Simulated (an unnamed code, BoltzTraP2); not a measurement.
# Carriers in GaN, part 2 of 3

How do electrons and holes move in GaN? Find the band edges, their curvature and the transport coefficients against doping.

unnamed code; DFT LDA, scalar-relativistic, plane waves, PAW.

So far, gap on the ground-state mesh (eV): step 2 (a first look on a coarse mesh) 0.222; step 3 (relaxing cell and atoms) 0.611; step 4 (relaxing cell and atoms, k-mesh 12×12×12, smearing width 0.02 eV) 0.599. The relaxed cell has a = 4.181 Å (conventional setting).

## (5) Relaxation, k-mesh 14×14×14

input.yaml reads:

```yaml
crystal:
  lattice:
    - [0.0, 2.0905020402, 2.0905020402]
    - [2.0905020402, 0.0, 2.0905020402]
    - [2.0905020402, 2.0905020402, 0.0]
  atoms:
    - { symbol: Ga, position: [0.0, 0.0, 0.0] }
    - { symbol: "N", position: [0.5, 0.5, 0.5] }
kpoints:
  mp_grid: { grid: [14, 14, 14] }
hamiltonian:
  xc: lda
scf:
  occupations: { method: gaussian, width: 0.02 }
output:
  forces: true
  stress: true
  eigenvalues: true
relax:
  adjacent_minimum: "off"
  f_tol: 0.005
  max_steps: 80
  cell: { stress_tol: 0.05 }
```

Command:

```bash
$ dft run input.yaml --threads 2 --pin off --max-ram 5120MiB --backend cpu --events-out ev --progress --plain --runs-dir out
```

Numbers of over 12 decimals in the logs are rounded to 6 here.

Log:

```text
[...]
Crystal: 2 atoms, lattice volume = 18.272 Å³
Basis set: ecut = 420 eV, 339 PW (Γ)
Bands: 13, of which v1, the nominal top of the filled ones, is band 9 counted from 1 (8 counted from 0)
Symmetry: 48 space group operations
[...]
k-points: 104 of 2744
[...]
k-point 103: bands = [... 5 lower, 2.3616, 7.3982, 8.2967, 8.6567, 18.3058, 23.3630, 23.7800, 24.2575]
--- Relaxed structure (1 steps of the walk, 1 accepted, 1 SCFs on fresh bases) ---
[...]
cell:  # Å, volume = 18.2718 Å³
    - [0.0, 2.0905020402, 2.0905020402]
    - [2.0905020402, 0.0, 2.0905020402]
    - [2.0905020402, 2.0905020402, 0.0]
  atoms:
    - { symbol: Ga, position: [0.0, 0.0, 0.0] }
    - { symbol: N, position: [0.500000, 0.500000, 0.500000] }
[key lines of the parts left out:]
SCF converged after 8 iterations
Free energy (F): -4081.213058 eV
Fermi energy:    13.713005 eV
P = ⅓ Tr σ = -0.0047 GPa (-0.047 kbar)
```

Run time: 1.2 s. Hardware: 2 threads of Intel Xeon 6975P-C (Granite Rapids), shared host; peak memory 0.34 GiB.

Little changed from the start: no atom moved by 0.005 Å and no cell edge by 0.1 %.

Numbers from this step:

| Item | Value |
| --- | --- |
| pressure | -0.004685 GPa |
| energy per atom | -2040.6065 eV |
| VBM k | 0, 0.1429, -0.2143 |
| gap on the ground-state mesh | 0.6011 eV |

For the gap on the ground-state mesh, step 4 gave 0.599 eV; this run, with k-mesh 14×14×14, gives 0.601 eV.

## (6) Tight relaxation

The runs that follow take small differences, which need a base closer to rest than an ordinary relaxation gives.

input.yaml, the sections that differ from step 5:

```yaml
scf:
  occupations: { method: fixed }
relax:
  adjacent_minimum: "off"
  f_tol: 0.001
  max_steps: 60
  cell: { stress_tol: 0.01 }
# crystal, kpoints, hamiltonian, output: as in step 5
```

Log:

```text
[...]
Crystal: 2 atoms, lattice volume = 18.272 Å³
Basis set: ecut = 420 eV, 339 PW (Γ)
Bands: 13, of which v1, the nominal top of the filled ones, is band 9 counted from 1 (8 counted from 0)
Symmetry: 48 space group operations
[...]
k-points: 104 of 2744
[...]
k-point 103: bands = [... 5 lower, 2.3616, 7.3982, 8.2967, 8.6567, 18.3058, 23.3630, 23.7800, 24.2575]
--- Relaxed structure (1 steps of the walk, 1 accepted, 1 SCFs on fresh bases) ---
[...]
cell:  # Å, volume = 18.2718 Å³
    - [0.0, 2.0905020402, 2.0905020402]
    - [2.0905020402, 0.0, 2.0905020402]
    - [2.0905020402, 2.0905020402, 0.0]
  atoms:
    - { symbol: Ga, position: [0.0, 0.0, 0.0] }
    - { symbol: N, position: [0.500000, 0.500000, 0.500000] }
[key lines of the parts left out:]
SCF converged after 5 iterations
Free energy (F): -4081.213058 eV
Fermi energy:    13.411781 eV
P = ⅓ Tr σ = -0.0047 GPa (-0.047 kbar)
```

It took 1.1 s on 2 threads; peak memory 0.35 GiB.

Little changed from the start: no atom moved by 0.005 Å and no cell edge by 0.1 %.

This step gave:

```
pressure : -0.004683 GPa
```

## (7) Bands over the whole zone

Transport needs the bands over the whole zone. They are solved at fixed density on 24×24×24 points, with empty bands.

input.yaml, the sections that differ from step 6:

```yaml
kpoints:
  mp_grid: { grid: [14, 14, 14] }
  band_path:
    path:
      - [[0.0, 0.0, 0.0], [0.5, 0.0, 0.5], [0.625, 0.25, 0.625]]
      - [[0.375, 0.375, 0.75], [0.0, 0.0, 0.0], [0.5, 0.5, 0.5], [0.5, 0.25, 0.75], [0.5, 0.0, 0.5]]
    npoints: 8
scf:
  occupations: { method: gaussian, width: 0.01 }
  n_extra_bands: 8
output:
  eigenvalues: true
  boltztrap: { nscf_kmesh: [24, 24, 24] }
checkpoint:
  read: start.run
  write: ck
  compress: false
  write_wavefunctions: false
  write_every: 100000
# crystal, hamiltonian: as in step 6
# relax: removed
```

Log:

```text
[...]
Crystal: 2 atoms, lattice volume = 18.272 Å³
Basis set: ecut = 420 eV, 339 PW (Γ)
Bands: 17, of which v1, the nominal top of the filled ones, is band 9 counted from 1 (8 counted from 0)
Symmetry: 48 space group operations
[...]
k-points: 104 of 2744
[...]
SCF iter   1: F=—  HF=-4081.213058 eV  |F-HF|=—  |Δ(HF+E_count)|=         —  Δρ=2.10e-7  dr2=5.02e-12  ethr=6.50e-9  ⟨swp⟩=3.0  Hψ=14090  notcnv=0
eigensolver tolerance schedule: the retry pair's looser diagonalisation over-reported the residual by 232773.11 of it (diagonalisation noise at 0.95 of the residual, at the tolerance the schedule requests for it); recorded, not acted on — ethr = c·dr2/N_el stays at c = 1.0e-1
[...]
SCF iter   6: F=-4081.213058 eV  HF=-4081.213058 eV  |F-HF|=0.00e0  |Δ(HF+E_count)|=  4.55e-13  Δρ=1.73e-9  dr2=3.22e-16  ethr=1.00e-12  ⟨swp⟩=1.0  Hψ=3952  notcnv=0
SCF 1 converged in 6 iterations: F = -4081.213058 eV  dr2 = 3.22e-16
[...]
NSCF: frozen V_eff on 50 k-points
[...]
SCF converged after 6 iterations
Free energy (F): -4081.213058 eV
[...]
Internal energy: -4081.213058 eV  (E = F + TS)
E sigma→0 (E₀):  -4081.213058 eV
Fermi energy:    13.712488 eV
[...]
--- Band table (eV; the first three rows and the last of 104) ---
  k-point 0: bands = [... 5 lower, -0.6340, 12.8470, 12.8470, 12.8470, 16.0695, 28.1540, 28.1540, 28.1540, ... 4 higher]
  k-point 1: bands = [... 5 lower, -0.6424, 12.2021, 12.8605, 12.8605, 16.5938, 26.4929, 27.7876, 27.7876, ... 4 higher]
  k-point 2: bands = [... 5 lower, -0.6508, 10.8668, 12.9010, 12.9010, 17.5382, 24.7361, 26.6702, 26.6702, ... 4 higher]
  k-point 103: bands = [... 5 lower, 2.3616, 7.3982, 8.2967, 8.6567, 18.3058, 23.3630, 23.7800, 24.2575, ... 4 higher]
```

Elapsed: 1.9 s, on 2 threads; peak memory 0.36 GiB; 3.5 s of CPU time.

The electronic bands at the labelled points (eV, zero at the Fermi level of the run; v1 is the highest filled band, c1 the lowest empty one):

```tsv
point	v3	v2	v1	c1
Γ	-0.86	-0.86	-0.86	2.36
halfway	-4.01	-2.21	-2.21	4.45
X	-7.73	-3.50	-3.50	0.30
halfway	-7.46	-4.66	-3.24	1.35
U	-6.71	-6.26	-2.52	2.92
jump to K	-6.71	-6.26	-2.52	2.92
halfway	-5.34	-2.88	-0.30	6.19
Γ	-0.86	-0.86	-0.86	2.36
halfway	-5.15	-0.70	-0.70	4.82
L	-8.82	-0.47	-0.47	4.51
halfway	-8.04	-3.48	-1.98	5.60
W	-5.88	-5.88	-5.11	4.92
halfway	-7.21	-4.49	-4.30	2.42
X	-7.73	-3.50	-3.50	0.30
```

The electronic bands as a text plot (rows in eV, shown from -8.3 to 6.3 only):

```
    6.0 |                       +                    +
    5.4 |                   ++   ++                 + ++
    4.8 |    +                              ++++++++    ++++
    4.2 |  ++ ++           +       ++      +                +
    3.6 |                                ++
    3.0 | +     ++        +          +  +
    2.3 |+               +            ++                     +
    1.7 |         +     +                                     +
    1.1 |              +                                       +
    0.5 |          ++++                                         +
   -0.1 |                       ***
   -0.7 |**                   **   ******************
   -1.3 | ***               **     ***  *           **
   -1.9 |  *****           *     **                   *
   -2.5 |       **       **        **    **          * *
   -3.1 |    *    *** ***       *
   -3.7 |     **     **       **           *          * *     ***
   -4.3 |                        **                    * *   **
   -5.0 |       **     **   **              *           * ***
   -5.6 |                       *                        * *
   -6.2 |         *      ***  **             **          ***
   -6.8 |                *****                          *   *
   -7.4 |          ** ***                      *       *     ***
   -8.0 |            *                                *         *
         Γ           X  U|K            Γ         L        W     X
```

The path shows an indirect gap of 0.60 eV (valence top between K and Γ, conduction bottom at X). The least direct gap is 3.22 eV.

## (8) Locating the extrema

An extremum need not lie on a mesh point. Small steps around each candidate give slope and curvature, and a Newton step moves towards the true extremum.

input.yaml, the sections that differ from step 7:

```yaml
kpoints:
  mp_grid: { grid: [14, 14, 14] }
output:
  eigenvalues: true
  eigenstates:
    kpoints:
      - [0.0, 0.166666667, -0.166666667]
      - [0.0, 0.184708863, -0.148624471]
      - [0.018042196, 0.166666667, -0.148624471]
      - [0.018042196, 0.184708863, -0.166666667]
      - [0.012757759, 0.179424426, -0.141151149]
      - [-0.012757759, 0.179424426, -0.166666667]
      - [0.012757759, 0.192182185, -0.153908908]
      - [-0.012757759, 0.166666667, -0.153908908]
      - [0.025515518, 0.179424426, -0.153908908]
      - [0.0, 0.153908908, -0.153908908]
      - [0.0, 0.148624471, -0.184708863]
      - [-0.018042196, 0.166666667, -0.184708863]
      - [-0.018042196, 0.148624471, -0.166666667]
      - [-0.012757759, 0.153908908, -0.192182185]
      - [0.012757759, 0.153908908, -0.166666667]
      - [-0.012757759, 0.141151149, -0.179424426]
      - [0.012757759, 0.166666667, -0.179424426]
      - [-0.025515518, 0.153908908, -0.179424426]
      - [0.0, 0.179424426, -0.179424426]
# crystal, hamiltonian, scf, checkpoint: as in step 7
```

Log:

```text
[...]
Crystal: 2 atoms, lattice volume = 18.272 Å³
Basis set: ecut = 420 eV, 339 PW (Γ)
Bands: 17, of which v1, the nominal top of the filled ones, is band 9 counted from 1 (8 counted from 0)
Symmetry: 48 space group operations
[...]
k-points: 104 of 2744
[...]
SCF iter   6: F=-4081.213058 eV  HF=-4081.213058 eV  |F-HF|=0.00e0  |Δ(HF+E_count)|=  4.55e-13  Δρ=1.73e-9  dr2=3.22e-16  ethr=1.00e-12  ⟨swp⟩=1.0  Hψ=3952  notcnv=0
SCF 1 converged in 6 iterations: F = -4081.213058 eV  dr2 = 3.22e-16
[...]
SCF converged after 6 iterations
Free energy (F): -4081.213058 eV
[...]
Internal energy: -4081.213058 eV  (E = F + TS)
E sigma→0 (E₀):  -4081.213058 eV
Fermi energy:    13.712488 eV
[...]
--- Band table (eV; the first three rows and the last of 104) ---
  k-point 0: bands = [... 5 lower, -0.6340, 12.8470, 12.8470, 12.8470, 16.0695, 28.1540, 28.1540, 28.1540, ... 4 higher]
  k-point 1: bands = [... 5 lower, -0.6424, 12.2021, 12.8605, 12.8605, 16.5938, 26.4929, 27.7876, 27.7876, ... 4 higher]
  k-point 2: bands = [... 5 lower, -0.6508, 10.8668, 12.9010, 12.9010, 17.5382, 24.7361, 26.6702, 26.6702, ... 4 higher]
  k-point 103: bands = [... 5 lower, 2.3616, 7.3982, 8.2967, 8.6567, 18.3058, 23.3630, 23.7800, 24.2575, ... 4 higher]
```

The job ended after 0.79 s (2 threads; peak memory 0.35 GiB).

## (9) Search between mesh points

input.yaml, the sections that differ from step 8:

```yaml
output:
  eigenvalues: true
  eigenstates:
    kpoints:
      - [0.0, 0.17748846, -0.17748846]
      - [0.0, 0.183502525, -0.171474395]
      - [0.006014065, 0.17748846, -0.171474395]
      - [0.006014065, 0.183502525, -0.17748846]
      - [0.004252586, 0.181741046, -0.168983287]
      - [-0.004252586, 0.181741046, -0.17748846]
      - [0.004252586, 0.185993633, -0.173235874]
      - [-0.004252586, 0.17748846, -0.173235874]
      - [0.008505173, 0.181741046, -0.173235874]
      - [0.0, 0.173235874, -0.173235874]
      - [0.0, 0.171474395, -0.183502525]
      - [-0.006014065, 0.17748846, -0.183502525]
      - [-0.006014065, 0.171474395, -0.17748846]
      - [-0.004252586, 0.173235874, -0.185993633]
      - [0.004252586, 0.173235874, -0.17748846]
      - [-0.004252586, 0.168983287, -0.181741046]
      - [0.004252586, 0.17748846, -0.181741046]
      - [-0.008505173, 0.173235874, -0.181741046]
      - [0.0, 0.181741046, -0.181741046]
# crystal, kpoints, hamiltonian, scf, checkpoint: as in step 8
```

Log:

```text
[...]
Crystal: 2 atoms, lattice volume = 18.272 Å³
Basis set: ecut = 420 eV, 339 PW (Γ)
Bands: 17, of which v1, the nominal top of the filled ones, is band 9 counted from 1 (8 counted from 0)
Symmetry: 48 space group operations
[...]
k-points: 104 of 2744
[...]
--- Band table (eV; the first three rows and the last of 104) ---
  k-point 0: bands = [... 5 lower, -0.6340, 12.8470, 12.8470, 12.8470, 16.0695, 28.1540, 28.1540, 28.1540, ... 4 higher]
  k-point 1: bands = [... 5 lower, -0.6424, 12.2021, 12.8605, 12.8605, 16.5938, 26.4929, 27.7876, 27.7876, ... 4 higher]
  k-point 2: bands = [... 5 lower, -0.6508, 10.8668, 12.9010, 12.9010, 17.5382, 24.7361, 26.6702, 26.6702, ... 4 higher]
  k-point 103: bands = [... 5 lower, 2.3616, 7.3982, 8.2967, 8.6567, 18.3058, 23.3630, 23.7800, 24.2575, ... 4 higher]
[key lines of the parts left out:]
SCF converged after 6 iterations
Free energy (F): -4081.213058 eV
Fermi energy:    13.712488 eV
```

Elapsed: 0.75 s, on 2 threads; peak memory 0.34 GiB; 1.3 s of CPU time.

## (10) Effective masses

The curvature is taken from levels at small steps around each extremum, in 13 directions and at two step lengths.

input.yaml, the sections that differ from step 9:

```yaml
output:
  eigenvalues: true
  eigenstates:
    kpoints:
      - [0.0, -0.5, -0.5]
      - [0.0, -0.49733829, -0.49733829]
      - [0.00266171, -0.5, -0.49733829]
      - [0.00266171, -0.49733829, -0.5]
      - [0.001882113, -0.498117887, -0.496235774]
      - [-0.001882113, -0.498117887, -0.5]
      - [0.001882113, -0.496235774, -0.498117887]
      - [-0.001882113, -0.5, -0.498117887]
      [... 98 more points cut here ...]
# crystal, kpoints, hamiltonian, scf, checkpoint: as in step 9
```

Log:

```text
[...]
Crystal: 2 atoms, lattice volume = 18.272 Å³
Basis set: ecut = 420 eV, 339 PW (Γ)
Bands: 17, of which v1, the nominal top of the filled ones, is band 9 counted from 1 (8 counted from 0)
Symmetry: 48 space group operations
[...]
k-points: 104 of 2744
[...]
SCF iter   6: F=-4081.213058 eV  HF=-4081.213058 eV  |F-HF|=0.00e0  |Δ(HF+E_count)|=  4.55e-13  Δρ=1.73e-9  dr2=3.22e-16  ethr=1.00e-12  ⟨swp⟩=1.0  Hψ=3952  notcnv=0
SCF 1 converged in 6 iterations: F = -4081.213058 eV  dr2 = 3.22e-16
[...]
SCF converged after 6 iterations
Free energy (F): -4081.213058 eV
[...]
Internal energy: -4081.213058 eV  (E = F + TS)
E sigma→0 (E₀):  -4081.213058 eV
Fermi energy:    13.712488 eV
[...]
--- Band table (eV; the first three rows and the last of 104) ---
  k-point 0: bands = [... 5 lower, -0.6340, 12.8470, 12.8470, 12.8470, 16.0695, 28.1540, 28.1540, 28.1540, ... 4 higher]
  k-point 1: bands = [... 5 lower, -0.6424, 12.2021, 12.8605, 12.8605, 16.5938, 26.4929, 27.7876, 27.7876, ... 4 higher]
  k-point 2: bands = [... 5 lower, -0.6508, 10.8668, 12.9010, 12.9010, 17.5382, 24.7361, 26.6702, 26.6702, ... 4 higher]
  k-point 103: bands = [... 5 lower, 2.3616, 7.3982, 8.2967, 8.6567, 18.3058, 23.3630, 23.7800, 24.2575, ... 4 higher]
```

It took 0.97 s on 2 threads; peak memory 0.35 GiB; 1.7 s of CPU time.

This step gave:

```
gap                             : 0.5919 eV
least direct gap at the extrema : 3.798 eV
```

Principal masses from central differences at 0.008 and 0.03 1/Å; none where several bands meet, where no mass tensor could be fitted or where the gap at the point is too small for a parabola. Band extrema:

```tsv
band	point	k1	k2	k3	valleys in the zone	degeneracy	E - E_VBM (eV)	direct gap there (eV)	m1 (m_e)	m2 (m_e)	m3 (m_e)	DOS mass of one valley (m_e)	conductivity mass (m_e)	non-parabolicity (1/eV)
conduction	X	0	-0.5	-0.5	3	1	0.5919	3.798	0.182	0.182	0.48	0.252	0.23	-
valence	Γ-K 0.47	0	0.177	-0.177	12	1	0	6.265	0.28	1.05	4.5	1.1	0.631	-
```

Cartesian directions of the cell. Directional masses, by row:

```tsv
band	point	branch from the edge	offset from the edge (eV)	m along 100 (m_e)	m along 010 (m_e)	m along 001 (m_e)	m along 110 (m_e)	m along 101 (m_e)	m along 011 (m_e)	m along 111 (m_e)
conduction	X	1	0	0.48	0.182	0.182	0.264	0.264	0.182	0.23
valence	Γ-K 0.47	1	0	4.5	0.441	0.441	0.804	0.804	0.28	0.407
```

The band alignment (eV, zero at the valence-band maximum):

```tsv
	energy (eV)
conduction X	0.59
valence Γ-K 0.47	0.00
```

The refined gap is 0.592 eV, 9 meV under the value on the ground-state mesh, which misses an extremum.

(Part 2 of 3 ends here.)

[Launcher and loader lines and one remark on files are left out of these logs.]

[Logs are printed without paths, hosts, clocks, repeated set-up lines and the standing remarks that a program may print on its own settings, such as how far it seeks lower states.]

[Hosts, paths, dates, database ids (printed as entryN), source tags and the programs' standing remarks are cut or masked in the printed files.]
